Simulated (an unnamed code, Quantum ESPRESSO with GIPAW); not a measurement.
## 17O and 137Ba NMR of BaO, calculated

Wanted: NMR shieldings for each site of BaO.

Method: DFT, PBE, plane-wave PAW (pslibrary 1.0.0 recipes), scalar-relativistic, GIPAW; a patched development version of the program, in Quantum ESPRESSO with GIPAW 8.0dev (patched build).

The database entry behind the starting cell differs from later determinations by our own check (about 0.7 % short), so it need not match the best structure at ambient conditions.

## (1) The structure

The structure is cubic, space group Fm-3m (No. 225). Conventional cell: a = 5.500 Å, b = 5.500 Å, c = 5.500 Å, α = 90.00°, β = 90.00°, γ = 90.00°. Nearest to Ba lie 6 O at 2.75 Å. Nearest to O lie 6 Ba at 2.75 Å. Farther neighbours and most contacts between anions are not listed.

The cell is an entry of the Crystallography Open Database; it need not be the form that is stable at ambient conditions.

## (2) The SCF step

GIPAW is a response on top of the ground state, so the wavefunctions come first. Their errors pass straight into the induced current, hence the tight threshold. No empty states are asked for: the response is solved without them. The mesh has a spacing of 0.22 Å⁻¹ at most. The PAW files were made with ld1.x from the pslibrary 1.0.0 recipes, with GIPAW reconstruction switched on.

Contents of scf.in:

```
&control
  calculation = 'scf'
  prefix = 'x'
  outdir = './tmp/'
  pseudo_dir = './'
/
&system
  ibrav = 0
  nat = 2
  ntyp = 2
  ecutwfc = 55
  ecutrho = 330
  nbnd = 8
/
&electrons
  conv_thr = 1.0d-10
  mixing_beta = 0.7
  electron_maxstep = 100
/
ATOMIC_SPECIES
  Ba 137.327 Ba.pbe-spn-kjpaw_psl.1.0.0-gipaw.UPF
  O 15.999 O.pbe-n-kjpaw_psl.1.0.0-gipaw.UPF
CELL_PARAMETERS angstrom
  0.00000000 2.75000000 2.75000000
  2.75000000 0.00000000 2.75000000
  2.75000000 2.75000000 0.00000000
ATOMIC_POSITIONS crystal
  Ba 0.00000000 0.00000000 0.00000000
  O 0.50000000 0.50000000 0.50000000
K_POINTS automatic
  9 9 9 0 0 0
```

Command:

```
mpirun -np 4 pw.x -nk 4 -in scf.in > scf.out
```

Log:

```text
[...]
as large as its charge; the limit is 4.5
     Functions over the limit replaced by smooth ones with the moment of the charge, as mend_augmentation asks: 4
     This moves results (see INPUT_PW). Waves and levels in the save fit builds from 8.0dev_s219 on
     using ibrav=0 with symmetry is DISCOURAGED, use correct ibrav instead

     bravais-lattice index     =            0
     lattice parameter (alat)  =       7.3493  a.u.
     unit-cell volume          =     280.6885 (a.u.)^3
     number of atoms/cell      =            2
     number of atomic types    =            2
     number of electrons       =        16.00
     number of Kohn-Sham states=            8
     kinetic-energy cutoff     =      55.0000  Ry
     charge density cutoff     =     330.0000  Ry
     scf convergence threshold =      1.0E-10
     mixing beta               =       0.7000
     number of iterations used =            8  plain     mixing
     Exchange-correlation= SLA-PW-PBX-PBC
                           (   1   4   3   4   0   0   0)
[...]
Ba               10.00   137.32700     Ba( 1.00)
     O                 6.00    15.99900     O ( 1.00)

     48 Sym. Ops., with inversion, found
[...]
number of k points=    35
[...]
Dense  grid:    28475 G-vectors     FFT dimensions: (  45,  45,  45)

     Smooth grid:    15473 G-vectors     FFT dimensions: (  36,  36,  36)

     Check: negative core charge=   -0.000002

     Initial potential from superposition of free atoms

     starting charge      15.9830, renormalised to      16.0000
     Starting wfcs are    9 randomized atomic wfcs

     Self-consistent Calculation

     iteration #  1     ecut=    55.00 Ry     beta= 0.70
     Davidson diagonalization with overlap
     ethr =  1.00E-02,  avg # of iterations =  1.0

     total energy              =    -477.24639726 Ry
     estimated scf accuracy    <       1.16161650 Ry

     iteration #  2     ecut=    55.00 Ry     beta= 0.70
     Davidson diagonalization with overlap
     ethr =  7.26E-03,  avg # of iterations =  6.2

     total energy              =    -477.46270031 Ry
     estimated scf accuracy    <       4.62378802 Ry

     iteration #  3     ecut=    55.00 Ry     beta= 0.70
     Davidson diagonalization with overlap
     ethr =  7.26E-03,  avg # of iterations =  5.1

     total energy              =    -477.66164143 Ry
     estimated scf accuracy    <       0.37189700 Ry

[...]
total energy              =    -478.05946758 Ry
[...]
iteration # 45     ecut=    55.00 Ry     beta= 0.70
     Davidson diagonalization with overlap
     ethr =  8.69E-13,  avg # of iterations =  6.0

     total energy              =    -478.05946758 Ry
     estimated scf accuracy    <          1.4E-10 Ry

     iteration # 46     ecut=    55.00 Ry     beta= 0.70
     Davidson diagonalization with overlap
     ethr =  8.69E-13,  avg # of iterations =  4.9

     End of self-consistent calculation
     [one-electron energies left out]

!    total energy              =    -478.05946758 Ry
     total all-electron energy =    -16421.999333 Ry
     estimated scf accuracy    <          4.6E-11 Ry

     The total energy is the sum of the following terms:
     one-electron contribution =      -7.55415227 Ry
     hartree contribution      =      14.49827181 Ry
     xc contribution           =     -27.88825931 Ry
     ewald contribution        =     -72.57513316 Ry
     one-center paw contrib.   =    -384.54019465 Ry

     convergence has been achieved in  46 iterations
[...]
JOB DONE.
```

Elapsed: 14 s, on 4 MPI ranks of AMD EPYC 9R45, shared host; peak memory 0.45 GiB; 55 s of CPU time.

It converged in 46 cycles to an estimated accuracy of 5e-11 Ry, on 35 irreducible k-points.

## (3) Shieldings

A uniform field breaks periodicity, so gipaw.x applies it as a wave of small q and takes the limit. It solves for the first-order states, builds the induced current and gets the field at each nucleus by Biot–Savart; the PAW spheres add what the smooth waves miss near the nuclei. pawproj makes the reconstruction use the PAW data sets' own projectors.

Contents of nmr.in:

```
&inputgipaw
  job = 'nmr'
  prefix = 'x'
  tmp_dir = './tmp/'
  restart_mode = 'from_scratch'
  verbosity = 'low'
  q_gipaw = 0.01
  spline_ps = .true.
  conv_threshold = 1.0d-14
  use_nmr_macroscopic_shape = .false.
  pawproj(1) = .true.
  pawproj(2) = .true.
/
```

Command:

```
mpirun -np 4 gipaw.x -in nmr.in > nmr.out
```

Log:

```text
[banner, memory and clock lines left out]
[a note of our patched build left out]

     Parallelizing q-star over 1 images

     IMPORTANT: XC functional enforced from input :
     Exchange-correlation= PBE
                           (   1   4   3   4   0   0   0)
     Any further DFT definition will be discarded
     Please, verify this is what you really want

     In Ba.pbe-spn-kjpaw_psl.1.0.0-gipaw.UPF the largest augmentation function (projectors 4 and 5, L = 2) is 15.9 times
     as large as its charge; the limit is 4.5
     Functions over the limit replaced by smooth ones with the moment of the charge, as in the saved run: 4

     Check: negative core charge=   -0.000002
[...]
projs nearly linearly dependent: l=0  n1,n2= 1, 2  s=  0.99046270
[...]
alpha_pv=     51.7165 eV

     spline_ps is .false., expect some extrapolation errors

     q-space interpolation up to    66.00 Rydberg

     GIPAW job: nmr
     NMR macroscopic correction: no
[...]
Computing the magnetic susceptibility     isolve=0    ethr=  0.1000E-13
     Starting from scratch
     k-point #    1 of    35      pool #  1    cpu time:       0.9
[...]
End of magnetic susceptibility calculation

     f-sum rule (1st term):
           -18.3639          0.0000          0.0000
             0.0000        -18.3639          0.0000
             0.0000          0.0000        -18.3639

     f-sum rule (2nd term):
             0.1359          0.0000          0.0000
             0.0000          0.1359         -0.0000
             0.0000         -0.0000          0.1359

     f-sum rule (should be   -18.2281):
           -18.2280          0.0000          0.0000
             0.0000        -18.2280          0.0000
             0.0000          0.0000        -18.2280

[... susceptibilities left out ...]
     Contributions to the NMR chemical shifts: -------------------------------

     Macroscopic shape contribution in ppm:                    0.00
             0.0000          0.0000          0.0000
             0.0000          0.0000          0.0000
             0.0000          0.0000          0.0000

     Core contribution in ppm:

     Atom  1  Ba  pos: (  0.000000  0.000000  0.000000)  core sigma:        6129.78
     Atom  2  O   pos: (  0.707107  0.707107  0.707107)  core sigma:         271.07

     Bare contribution in ppm:

     Atom  1  Ba  pos: (  0.000000  0.000000  0.000000)  bare sigma:          79.88
[...]
Atom  2  O   pos: (  0.707107  0.707107  0.707107)  bare sigma:        -145.09
[...]
Diamagnetic contribution in ppm:

     Atom  1  Ba  pos: (  0.000000  0.000000  0.000000)  dia sigma:         -38.79
[...]
Atom  2  O   pos: (  0.707107  0.707107  0.707107)  dia sigma:          16.80
[...]
Paramagnetic contribution in ppm:

     Atom  1  Ba  pos: (  0.000000  0.000000  0.000000)  para sigma:       -4160.58
[...]
Atom  2  O   pos: (  0.707107  0.707107  0.707107)  para sigma:        -398.14
[...]
Paramagnetic US occ-occ contribution in ppm:

     Atom  1  Ba  pos: (  0.000000  0.000000  0.000000)  para_oo sigma:          -9.03
[...]
Atom  2  O   pos: (  0.707107  0.707107  0.707107)  para_oo sigma:           2.36
[...]
Paramagnetic US L_R Q_R contribution in ppm:

     Atom  1  Ba  pos: (  0.000000  0.000000  0.000000)  para_lq sigma:        2421.90
[...]
Atom  2  O   pos: (  0.707107  0.707107  0.707107)  para_lq sigma:        -218.91
[...]
Total NMR chemical shifts in ppm: ---------------------------------------
     (adopting the Simpson convention for anisotropy and asymmetry)-----------

     Atom  1  Ba  pos: (  0.000000  0.000000  0.000000)  Total sigma:        4423.16
          4423.1618         -0.0000         -0.0000
            -0.0000       4423.1618         -0.0000
             0.0000         -0.0000       4423.1618

     Ba      1    anisotropy:     -0.00    eta:    0.0000
[...]
Atom  2  O   pos: (  0.707107  0.707107  0.707107)  Total sigma:        -471.89
          -471.8865          0.0000         -0.0000
             0.0000       -471.8865          0.0000
            -0.0000          0.0000       -471.8865

     O       2    anisotropy:     -0.00    eta:    0.0000
[...]
```

The job ended after 51 s (4 MPI ranks; peak memory 0.31 GiB; 3.4 min of CPU time).

The f-sum rule is met to 1.0e-4 of 18.2 (5.5e-4 %). Converged shieldings require that this miss be small, but a small miss does not prove them. This build smooths some augmentation functions of the files as it reads them, which, it says, moves results; by how much was not measured here.

From the symmetric part of each tensor, with principal values σ11 ≤ σ22 ≤ σ33: σ_iso is their mean, the span is σ33 − σ11 and the skew 3(σ_iso − σ22)/span. (gipaw.x prints an anisotropy in another convention.)

```csv
site,atom no.,atoms in cell,σ_iso (ppm),span (ppm),skew
Ba,1,1,4423,0,-
O,2,1,-471.9,0.0,-
```

The macroscopic shape term is switched off. For a spherical sample the valence susceptibility of this run would add about 5 ppm to every site, a rough estimate, since the susceptibility converges slowly and lacks part of the PAW terms. Differences within the crystal don't depend on it, but shieldings of different compounds can't be compared to better than a few ppm without it.

Ba and O sit on cubic site symmetry, where the tensor must be isotropic.

The quadrupolar nuclei (17O and 137Ba) sit on sites where the field gradient vanishes by symmetry, so they have no quadrupolar coupling.

## (4) NMR parameters by site

Covalently bonded atoms count as neighbours within 1.18 times the sum of their radii. Otherwise a cation's neighbours lie within 1.2 times its shortest bond (1.3 for large cations, each anion's radius taken off where they differ), and an anion's are the cations that count it.

```csv
site,atom no.,atoms in cell,surroundings,bonds (Å),σ_iso (ppm)
Ba,1,1,BaO6,2.750,4423
O,2,1,bound to Ba6,2.750,-471.9
```

## (5) Cost against result

Each row names what was changed: another mesh tests the sampling of the zone; another functional shows how far the paramagnetic term hangs on the exchange-correlation form; another cutoff tests the basis.

Changes of σ_iso (ppm) against the run above (PBE, cutoffs 55 and 330 Ry, mesh 9×9×9, 4.3 min). Times are CPU times of pw.x and gipaw.x together, on 4 MPI ranks of AMD EPYC 9R45, shared host; on a shared host they are rough.

```csv
run,CPU time,f-sum miss,Ba,O
mesh 11×11×11,6.3 min,2.0e-4,+0.2,+0.0
LDA,4.3 min,2.0e-4,-112.6,-41.4
cutoffs 40 and 330 Ry (coarse on purpose),2.9 min,0.0072,+2.4,+2.2
mesh 6×6×6 (coarse on purpose),2.3 min,0.0031,-5.0,-1.0
Wu-Cohen,4.1 min,1.0e-4,-57.5,-27.4
cutoffs 70 and 420 Ry,5.5 min,2.0e-4,+0.2,+1.0
```

The largest move is -112.6 ppm, on Ba, from LDA.

## (6) Summary of results

* 17O shielding without shape term: -471.9 ppm
* 137Ba shielding without shape term: 4423 ppm

17O has one site (bound to Ba6), with isotropic shielding -471.9 ppm (shape term left out). A shift needs a reference, δ = σ_ref − σ, fixed on measured compounds; with this compound left out, the line does not reach these shieldings, so none is given. Going to mesh 11×11×11 changes no isotropic shielding by more than 0.15 ppm, so the main run is converged in that respect. Going to cutoffs 70 and 420 Ry changes no isotropic shielding by more than 0.96 ppm, so the main run is converged in that respect. The cheaper run with cutoffs 40 and 330 Ry takes about 70 % of the time and is off by 2.2 ppm on O. The largest change with the functional is 112.6 ppm in absolute shielding; part of that drops out once each functional has its own reference line. Spin-orbit coupling is missing, which matters for Ba. The scalar-relativistic files are used with non-relativistic response operators, which weighs most on the heavy atoms' own shieldings. This build of gipaw.x prints that it is not audited and that its numbers are no references by themselves. It also reports spline_ps as false although the input sets it; why was not traced. pw.x warned of eigenvalues not converged in some cycles of 1 ground-state run, which then met the threshold.

[Banner, clock, file and message-heading lines were taken out of the pw.x and gipaw.x logs.]

[Logs are printed without paths, hosts, clocks, repeated set-up lines and the standing remarks that a program may print on its own settings, such as how far it seeks lower states.]

[Hosts, paths, dates, database ids (printed as entryN), source tags and the programs' standing remarks are cut or masked in the printed files.]

[Where no reference line passes its bar on scatter, no shift is given, so a measured shift of this compound may stand uncompared.]
